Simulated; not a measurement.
# Bands by layer and vacuum level of bilayer T-CdCl2

How far below the vacuum do the levels of bilayer T-CdCl2 lie, and where along the normal do they sit?

Calculated with an electronic-structure code; DFT, PBEsol, plane-wave PAW, default files, scalar-relativistic, in the first sound run; inputs show where later runs differ.

### Step 1. The starting structure

The cell holds 6 atoms: 4 Cl and 2 Cd. Its edges and angles: a = 3.850 Å, b = 3.850 Å, c = 23.730 Å, α = 90.0°, β = 90.0°, γ = 120.0°. It derives from CdCl2. How the cell was made: sheets cut from a layered crystal; 2 sheets. Regions: L1, 1 atom (1 Cl); L2, 1 atom (1 Cd); L3, 1 atom (1 Cl); rest, 3 atoms (2 Cl and 1 Cd). Vacuum lies along c.

### Step 2. Relaxing the atoms

Levels and vacuum steps follow bond lengths, so the atoms are relaxed first. A dispersion term is on, which sets the spacing of the sheets.

Input file input.yaml:

```yaml
crystal:
  lattice:
    - [3.85, 0.0, 0.0]
    - [-1.925, 3.334197805, 0.0]
    - [0.0, 0.0, 23.73]
  atoms:
    - { symbol: Cl, position: [0.0, 0.0, 0.683944374] }
    - { symbol: Cd, position: [0.333333333, 0.666666667, 0.622629583] }
    - { symbol: Cl, position: [0.666666667, 0.333333333, 0.561314791] }
    - { symbol: Cl, position: [0.333333333, 0.666666667, 0.438685209] }
    - { symbol: Cd, position: [0.666666667, 0.333333333, 0.377370417] }
    - { symbol: Cl, position: [0.0, 0.0, 0.316055626] }
kpoints:
  mp_grid: { grid: [6, 6, 1] }
scf:
  occupations: { method: fermi_dirac, width: 0.02 }
  n_extra_bands: 8
hamiltonian:
  xc: pbesol
  pseudopotentials: { kind: paw }
  dispersion: d3bj
output:
  forces: true
  write_potential: true
  volumetric_format: []
relax:
  f_tol: 0.03
  max_steps: 45
  cell: { fix: [c, alpha, beta] }
```

Command:

```sh
dft run input.yaml --threads 4 --pin off --max-ram 12288MiB --backend cpu --events-out ev --progress --plain --runs-dir out
```

Numbers of over 12 decimals in the logs are rounded to 6 here.

Log:

```text
scf.n_extra_bands = 8 over 34 filled bands (N_el = 68.0): the run solves 42 bands
Engine: dft, x86_64-unknown-linux-gnu
Pseudopotentials: kind: paw
Pseudopotential: Cl, paw, valence charge 7, recommended cutoff 420 eV (normal), Cl.paw
Pseudopotential: Cd, paw, valence charge 20, recommended cutoff 420 eV (normal), Cd.paw
Functional definition: PBEsol
  exchange = pbesol_x
  correlation = pbesol_c
Crystal: 6 atoms, lattice volume = 304.614 Å³
Basis set: ecut = 420 eV, 5971 PW (Γ), exchange–correlation on 54×54×320 points (8 copies of the dense FFT grid, shifted against one another)
Bands: 42, of which v1, the nominal top of the filled ones, is band 34 counted from 1 (33 counted from 0)
Symmetry: 12 space group operations
Space group: P-3m1 (ITA 164), of the structure as read, at distance tolerance 6.7e-5 Å
k-points: 7 of 36
Non-local potential: Cl, projectors of the file, l = 0: 2, l = 1: 2, l = 2: 2
Non-local potential: Cd, projectors of the file, l = 0: 3, l = 1: 2, l = 2: 2, l = 3: 1
PAW form: soft (Blöchl's): semilocal exchange-correlation on the pseudo side does not see the compensation charge
PAW frozen core: Cl, regenerated for the run's functional, and the local potential with it (the file was generated under x = pbe(κ = 0.804, μ = 0.219515), c = pbe(β = 0.066725))
PAW frozen core: Cd, regenerated for the run's functional, and the local potential with it (the file was generated under x = pbe(κ = 0.804, μ = 0.219515), c = pbe(β = 0.066725))
PAW one-centre angular grid: Cl, 110 points (default); XC on 64 Gauss nodes
PAW one-centre angular grid: Cd, 590 points (default); XC on 64 Gauss nodes
Initial density: superposition of atomic densities (neutral atoms: chi_scale 0, normalization atom), corrected by the library's trained network
Initial wavefunctions: pseudopotential atomic-orbital guess
Functional: x = pbesol(κ = 0.804, μ = 0.123457), c = pbesol(β = 0.046)
SCF iter   1: F=—  HF=-20618.823582 eV  |F-HF|=—  |Δ(HF+E_count)|=         —  Δρ=3.62e-3  dr2=5.49e-2  ethr=1.77e-3  ⟨swp⟩=13.0  Hψ=1604  notcnv=0  defer=1
preconditioner: auto → Resta (q_TF=auto, 2.125 Å⁻¹)  ε∞=2.5  [insulator: Δε(μ)=3.560 eV  Ē_g=12.378 eV  σ=0.020 eV  W_gap=1.00  n_scr=58 (ndim 8)  ℏωp=15.3 eV  f_vac=0.527  D(μ)=0.00/eV (n_scr^D=0)  ε∞_Penn≈2.5  vacuum switching on, ρ_ref=1.1e-2 e/Å³]
SCF iter   2: F=—  HF=-20618.807263 eV  |F-HF|=—  |Δ(HF+E_count)|=   1.63e-2  Δρ=1.13e-3  dr2=4.30e-3  ethr=8.07e-5  ⟨swp⟩=2.7  Hψ=547  notcnv=0  defer=24
SCF iter   3: F=—  HF=-20618.806500 eV  |F-HF|=—  |Δ(HF+E_count)|=   7.63e-4  Δρ=3.43e-4  dr2=2.65e-4  ethr=6.32e-6  ⟨swp⟩=2.1  Hψ=385  notcnv=0  defer=24
SCF iter   4: F=—  HF=-20618.806567 eV  |F-HF|=—  |Δ(HF+E_count)|=   6.77e-5  Δρ=8.58e-5  dr2=5.99e-5  ethr=3.89e-7  ⟨swp⟩=2.0  Hψ=355  notcnv=0  defer=24
SCF iter   5: F=—  HF=-20618.806614 eV  |F-HF|=—  |Δ(HF+E_count)|=   4.71e-5  Δρ=2.51e-5  dr2=2.94e-6  ethr=8.82e-8  ⟨swp⟩=2.0  Hψ=344  notcnv=0  defer=24
SCF iter   6: F=—  HF=-20618.806617 eV  |F-HF|=—  |Δ(HF+E_count)|=   2.13e-6  Δρ=8.10e-6  dr2=1.91e-7  ethr=4.32e-9  ⟨swp⟩=2.0  Hψ=441  notcnv=0  defer=24
SCF iter   7: F=-20618.806617 eV  HF=-20618.806617 eV  |F-HF|=2.00e-9  |Δ(HF+E_count)|=   2.64e-7  Δρ=1.97e-6  dr2=9.26e-9  ethr=1.47e-10  ⟨swp⟩=9.1  Hψ=1916  notcnv=0
SCF 1 converged in 7 iterations: F = -20618.806617 eV  dr2 = 9.26e-9
  greatest PAW one-centre occupation: 1.000 electrons in one spin orbital (limit 2), on the Cd atom at site 4 (counted from 0), in its partial waves of l = 0
relax step   1: F+E_penalty+E_count = -20618.80661689 eV  Δ(F+E_penalty+E_count) = +0.000e0 eV  max|allowed force component| = 2.996e-1 eV/Å  Δτ_max = 0.0000 Å  P = -1.199 GPa  Ω = 304.614 Å³  fix = [c, alpha, beta]  reactions: c -1.020 GPa  (7 SCF iters, dr2 threshold 1.00e-7 eV, accepted)
Crystal: 6 atoms, lattice volume = 295.453 Å³
Basis set: ecut = 420 eV, 5767 PW (Γ), exchange–correlation on 54×54×320 points (8 copies of the dense FFT grid, shifted against one another)
Initial density: handed on by an earlier stage of this run
Initial wavefunctions: those handed on with the density
iter 1 solved again at ethr=7.58e-5 eV; its pass at ethr=3.10e-3 eV (dr2=5.15e-2 eV) is discarded
SCF iter   1: F=—  HF=-20618.857808 eV  |F-HF|=—  |Δ(HF+E_count)|=         —  Δρ=4.65e-3  dr2=5.11e-2  ethr=7.58e-5  ⟨swp⟩=3.3  Hψ=1601  notcnv=0
preconditioner: auto → Resta (q_TF=auto, 2.136 Å⁻¹)  ε∞=2.5  [insulator: Δε(μ)=3.849 eV  Ē_g=12.710 eV  σ=0.020 eV  W_gap=1.00  n_scr=58 (ndim 8)  ℏωp=15.6 eV  f_vac=0.537  D(μ)=0.00/eV (n_scr^D=0)  ε∞_Penn≈2.5  vacuum switching on, ρ_ref=1.2e-2 e/Å³]
SCF iter   2: F=—  HF=-20618.850734 eV  |F-HF|=—  |Δ(HF+E_count)|=   7.07e-3  Δρ=2.57e-3  dr2=1.33e-2  ethr=7.52e-5  ⟨swp⟩=2.9  Hψ=426  notcnv=0
SCF iter   3: F=—  HF=-20618.850087 eV  |F-HF|=—  |Δ(HF+E_count)|=   6.47e-4  Δρ=4.17e-4  dr2=5.01e-4  ethr=1.95e-5  ⟨swp⟩=3.0  Hψ=519  notcnv=0
SCF iter   4: F=—  HF=-20618.850105 eV  |F-HF|=—  |Δ(HF+E_count)|=   1.87e-5  Δρ=1.14e-4  dr2=2.84e-5  ethr=7.36e-7  ⟨swp⟩=2.0  Hψ=463  notcnv=0
SCF iter   5: F=—  HF=-20618.850112 eV  |F-HF|=—  |Δ(HF+E_count)|=   6.92e-6  Δρ=3.67e-5  dr2=2.71e-6  ethr=4.18e-8  ⟨swp⟩=2.0  Hψ=518  notcnv=0
SCF iter   6: F=-20618.850114 eV  HF=-20618.850114 eV  |F-HF|=1.97e-7  |Δ(HF+E_count)|=   1.37e-6  Δρ=7.80e-6  dr2=1.59e-7  ethr=8.82e-10  ⟨swp⟩=10.1  Hψ=2172  notcnv=0
SCF 2 converged in 6 iterations: F = -20618.850114 eV  dr2 = 1.59e-7
relax step   2: F+E_penalty+E_count = -20618.85011397 eV  Δ(F+E_penalty+E_count) = -4.350e-2 eV  max|allowed force component| = 2.179e-1 eV/Å  Δτ_max = 0.1820 Å  P = +0.493 GPa  Ω = 295.453 Å³  energy of the carried Pulay correction = +4.663e-4 eV  fix = [c, alpha, beta]  reactions: c +0.685 GPa  (6 SCF iters, dr2 threshold 6.00e-7 eV, accepted)
Crystal: 6 atoms, lattice volume = 294.787 Å³
iter 1 solved again at ethr=1.24e-5 eV; its pass at ethr=3.10e-3 eV (dr2=8.41e-3 eV) is discarded
SCF iter   1: F=—  HF=-20618.866893 eV  |F-HF|=—  |Δ(HF+E_count)|=         —  Δρ=1.73e-3  dr2=8.23e-3  ethr=1.24e-5  ⟨swp⟩=2.9  Hψ=1418  notcnv=0
preconditioner: auto → Resta (q_TF=auto, 2.137 Å⁻¹)  ε∞=2.5  [insulator: Δε(μ)=3.785 eV  Ē_g=12.591 eV  σ=0.020 eV  W_gap=1.00  n_scr=58 (ndim 8)  ℏωp=15.6 eV  f_vac=0.531  D(μ)=0.00/eV (n_scr^D=0)  ε∞_Penn≈2.5  vacuum switching on, ρ_ref=1.1e-2 e/Å³]
SCF iter   2: F=—  HF=-20618.865413 eV  |F-HF|=—  |Δ(HF+E_count)|=   1.48e-3  Δρ=9.19e-4  dr2=1.74e-3  ethr=1.21e-5  ⟨swp⟩=2.0  Hψ=409  notcnv=0
SCF iter   3: F=—  HF=-20618.865240 eV  |F-HF|=—  |Δ(HF+E_count)|=   1.73e-4  Δρ=1.97e-4  dr2=1.31e-4  ethr=2.56e-6  ⟨swp⟩=2.7  Hψ=483  notcnv=0
SCF iter   4: F=—  HF=-20618.865288 eV  |F-HF|=—  |Δ(HF+E_count)|=   4.82e-5  Δρ=4.89e-5  dr2=7.95e-6  ethr=1.92e-7  ⟨swp⟩=2.9  Hψ=465  notcnv=0
SCF iter   5: F=—  HF=-20618.865289 eV  |F-HF|=—  |Δ(HF+E_count)|=   8.44e-7  Δρ=1.78e-5  dr2=9.30e-7  ethr=1.17e-8  ⟨swp⟩=2.0  Hψ=438  notcnv=0
SCF iter   6: F=-20618.865289 eV  HF=-20618.865289 eV  |F-HF|=5.53e-10  |Δ(HF+E_count)|=   4.05e-7  Δρ=5.30e-6  dr2=7.32e-8  ethr=8.82e-10  ⟨swp⟩=10.1  Hψ=1975  notcnv=0
SCF 3 converged in 6 iterations: F = -20618.865289 eV  dr2 = 7.32e-8
relax step   3: F+E_penalty+E_count = -20618.86528904 eV  Δ(F+E_penalty+E_count) = -1.518e-2 eV  max|allowed force component| = 3.163e-2 eV/Å  Δτ_max = 0.0779 Å  P = -0.070 GPa  Ω = 294.787 Å³  energy of the carried Pulay correction = +5.007e-4 eV  fix = [c, alpha, beta]  reactions: c -0.016 GPa  (6 SCF iters, dr2 threshold 6.00e-7 eV, accepted)
[...]
relax step   4: F+E_penalty+E_count = -20618.86576457 eV  Δ(F+E_penalty+E_count) = -4.755e-4 eV  max|allowed force component| = 1.795e-2 eV/Å  Δτ_max = 0.0094 Å  P = -0.044 GPa  Ω = 294.390 Å³  energy of the carried Pulay correction = +5.213e-4 eV  fix = [c, alpha, beta]  reactions: c -0.007 GPa  (5 SCF iters, dr2 threshold 6.25e-8 eV, accepted)
[...]
relax step   5: F+E_penalty+E_count = -20618.86613622 eV  Δ(F+E_penalty+E_count) = -3.716e-4 eV  max|allowed force component| = 1.507e-3 eV/Å  Δτ_max = 0.0175 Å  P = +0.007 GPa  Ω = 293.378 Å³  energy of the carried Pulay correction = +5.739e-4 eV  fix = [c, alpha, beta]  reactions: c +0.002 GPa  (6 SCF iters, dr2 threshold 9.80e-9 eV, accepted)
Initial wavefunctions: pseudopotential atomic-orbital guess (no wavefunctions were taken with the density)
iter 1 solved again at ethr=3.09e-7 eV; its pass at ethr=3.10e-3 eV (dr2=2.10e-4 eV) is discarded
SCF iter   1: F=—  HF=-20618.865449 eV  |F-HF|=—  |Δ(HF+E_count)|=         —  Δρ=4.16e-5  dr2=8.28e-7  ethr=3.09e-7  ⟨swp⟩=4.4  Hψ=2456  notcnv=0
preconditioner: auto → Resta (q_TF=auto, 2.138 Å⁻¹)  ε∞=2.5  [insulator: Δε(μ)=3.787 eV  Ē_g=12.613 eV  σ=0.020 eV  W_gap=1.00  n_scr=58 (ndim 8)  ℏωp=15.6 eV  f_vac=0.530  D(μ)=0.00/eV (n_scr^D=0)  ε∞_Penn≈2.5  vacuum switching on, ρ_ref=1.2e-2 e/Å³]
SCF iter   2: F=—  HF=-20618.865500 eV  |F-HF|=—  |Δ(HF+E_count)|=   5.04e-5  Δρ=1.89e-5  dr2=2.17e-7  ethr=1.22e-9  ⟨swp⟩=2.4  Hψ=556  notcnv=0
SCF iter   3: F=—  HF=-20618.865500 eV  |F-HF|=—  |Δ(HF+E_count)|=   1.19e-7  Δρ=5.32e-6  dr2=1.49e-8  ethr=3.19e-10  ⟨swp⟩=2.0  Hψ=372  notcnv=0
SCF iter   4: F=—  HF=-20618.865500 eV  |F-HF|=—  |Δ(HF+E_count)|=   7.01e-9  Δρ=4.25e-7  dr2=1.24e-10  ethr=2.19e-11  ⟨swp⟩=2.0  Hψ=521  notcnv=0
SCF iter   5: F=-20618.865500 eV  HF=-20618.865500 eV  |F-HF|=5.82e-11  |Δ(HF+E_count)|=  2.36e-10  Δρ=1.21e-7  dr2=1.60e-11  ethr=1.00e-12  ⟨swp⟩=10.0  Hψ=1586  notcnv=0
the search or the solves at the SCF's close seem to have found levels that the self-consistency loop had missed (the run counts 1). By its estimate they hold under 1e-12 electrons; where the run keeps them, the occupations were computed again with them
SCF 6 converged in 5 iterations: F = -20618.865500 eV  dr2 = 1.60e-11
relax step   6: F+E_penalty+E_count = -20618.86549989 eV  Δ(F+E_penalty+E_count) = +6.363e-4 eV  max|allowed force component| = 1.610e-3 eV/Å  Δτ_max = 0.0000 Å  P = +0.008 GPa  Ω = 293.378 Å³  fix = [c, alpha, beta]  reactions: c +0.002 GPa  stress off target by 1.06e-2 GPa on what of the cell is left free  SCF on the basis re-selected at this cell (its energy is not comparable with the rows above)  (5 SCF iters)
basis re-selected at this cell: Δ(F+E_penalty+E_count) = +6.363e-4 eV, ΔP = +0.001 GPa vs the last step (what re-selecting the basis moved, of the pressure what is left beyond the Pulay correction that the steps carried, after the strain that the cell walked since its last selection, with what the two solves' SCF thresholds leave and, on support functions, any second-order correction that the steps lacked; it is no m [...]
SCF converged after 5 iterations
Free energy (F): -20618.865500 eV
Harris-Foulkes:  -20618.865500 eV  (|F-HF|=5.82e-11)
Internal energy: -20618.865500 eV  (E = F + TS)
E sigma→0 (E₀):  -20618.865500 eV
Fermi energy:    -0.020931 eV
--- Per-component energies (eV) ---
  E_band       = -1529.464062
  E_kinetic    = 1652.679387
  E_local      = -51244.035461  (includes V_loc(G=0)·N_el)
  E_nonlocal   = 193.195766
  E_hartree    = 24933.653447
  E_xc         = -772.692773
  E_vxc        = -924.757782  (∫ρ·V_xc dr)
  E_paw        = -10598.325693  (= ΣΔE_a)
  E_vpaw       = -1073.852809  (= ΣTr[D̂ρ^β])
  E_aug_tail   = 0.000399  (compensation charges beyond the density's cutoff)
  E_ewald      = 15216.683810
  E_disp       = -1.022030  (pairwise vdW)
  E_core_change = 0.997648  (= ΣΔE_core)
  E_smearing   = -0.000000  (= −TS)
  E_closure    = -0.000000  (closes the sum)
  Σ components = -20618.865500   (vs F -20618.865500, Δ=0.00e0)
--- Forces (eV/Å), atoms counted from 1 ---
  atom   1  Cl     0.00000000    -0.00000000     0.00160970
  atom   2  Cd     0.00000000    -0.00000000     0.00004867
  atom   3  Cl    -0.00000000     0.00000000     0.00006876
  atom   4  Cl    -0.00000000    -0.00000000    -0.00006876
  atom   5  Cd     0.00000000     0.00000000    -0.00004867
  atom   6  Cl    -0.00000000     0.00000000    -0.00160970
  max |Σ_I F_I| component: 6.48e-17 eV/Å
--- Stress (GPa, compression-positive) ---
        0.010644       0.000000       0.000000
       -0.000000       0.010644       0.000000
        0.000000       0.000000       0.002465
  P = ⅓ Tr σ = 0.0079 GPa (0.079 kbar)
--- Band table (eV; the first three rows and the last of 7) ---
  k-point 0: bands = [... 30 lower, -2.0017, -2.0017, -1.9309, -1.9309, 1.8561, 2.4783, 4.1539, 4.2162, ... 4 higher]
  k-point 1: bands = [... 30 lower, -2.5163, -2.1694, -2.0604, -1.9594, 2.6156, 2.9470, 4.9386, 5.0882, ... 4 higher]
  k-point 2: bands = [... 30 lower, -2.5211, -2.1216, -2.0576, -1.9761, 3.0037, 3.1952, 4.8538, 5.3404, ... 4 higher]
  k-point 6: bands = [... 30 lower, -2.4281, -2.3251, -2.3251, -2.2193, 3.5056, 3.5056, 6.1605, 6.4083, ... 4 higher]
--- Relaxed structure (5 steps of the walk, 5 accepted, 1 SCFs on fresh bases) ---
  F+E_penalty+E_count = -20618.86549989 eV   max|allowed force component| = 1.610e-3 eV/Å   (the final SCF, on the basis selected at the relaxed cell)
  cell:  # Å, volume = 293.3777 Å³
    - [3.778325, 0, 0]
    - [-1.889163, 3.272126, 0]
    - [0, 0, 23.73]
  atoms:
    - { symbol: Cl, position: [0, 0, 0.680690] }
    - { symbol: Cd, position: [0.333333, 0.666667, 0.619795] }
    - { symbol: Cl, position: [0.666667, 0.333333, 0.559384] }
    - { symbol: Cl, position: [0.333333, 0.666667, 0.440616] }
    - { symbol: Cd, position: [0.666667, 0.333333, 0.380205] }
    - { symbol: Cl, position: [0, 0, 0.319310] }
```

Wall time 6.4 s (4 threads of Intel Xeon Platinum 8488C (Sapphire Rapids), shared host); peak memory 0.74 GiB; 23 s of CPU time.

Relaxation path:

```csv
step,energy less that of the first step (eV),largest force component (eV/Å),pressure (GPa),volume (Å³)
1,0.0000,0.2996,-1.20,304.61
2,-0.0435,0.2179,0.49,295.45
3,-0.0587,0.0316,-0.07,294.79
4,-0.0591,0.0180,-0.04,294.39
5,-0.0595,0.0015,0.01,293.38
6*,-0.0589,0.0016,0.01,293.38
```

Relaxation steps marked * repeat the geometry before them on a plane-wave basis chosen anew for their cell, so energy and pressure can jump there.

The run keeps the 12 symmetry operations that it works with, so distortions that break them were not tested.

```csv
cell as run,before,after,change
a (Å),3.850,3.778,-1.9 %
b (Å),3.850,3.778,-1.9 %
```

The atoms that moved most (Å, along periodic axes as changes of fractional coordinates times the final cell, across vacuum about the mean position):

```csv
atom,dx,dy,dz,length
Cl1,0.000,0.000,-0.077,0.077
Cl6,0.000,0.000,0.077,0.077
Cd5,0.000,0.000,0.067,0.067
Cd2,0.000,0.000,-0.067,0.067
Cl4,0.000,0.000,0.046,0.046
Cl3,0.000,0.000,-0.046,0.046
```

Final coordinates:

```xyz
6
Lattice="3.7783 0.0000 0.0000 -1.8892 3.2721 0.0000 0.0000 0.0000 23.7300" Properties=species:S:1:pos:R:3
Cl    0.0000    0.0000   16.1528
Cd    0.0000    2.1814   14.7077
Cl    1.8892    1.0907   13.2742
Cl    0.0000    2.1814   10.4558
Cd    1.8892    1.0907    9.0223
Cl    0.0000    0.0000    7.5772
```

Numbers from this step:

```
free energy                                                         : -20618.8655 eV
Fermi energy                                                        : -0.02093 eV
symmetry operations                                                 : 12
pressure                                                            : 0.007917 GPa
gap on the k-mesh                                                   : 3.787 eV
ionisation potential, upper face                                    : 7.866 eV
upper vacuum level less the lowest empty level (Kohn–Sham affinity) : 4.079 eV
ionisation potential, lower face                                    : 7.866 eV
```

The relaxation ends with a largest force component of 0.0016 eV/Å.

[end of part 1 of 3]

[Logs are printed without paths, hosts, clocks, repeated set-up lines and the standing remarks that a program may print on its own settings, such as how far it seeks lower states.]

[Hosts, paths, dates, database ids (printed as entryN), source tags and the programs' standing remarks are cut or masked in the printed files.]

[Maps of the electrostatic potential energy from the program leave out the sawtooth potential of an applied field or a dipole correction, so their vacuum need not be flat; work functions include it.]
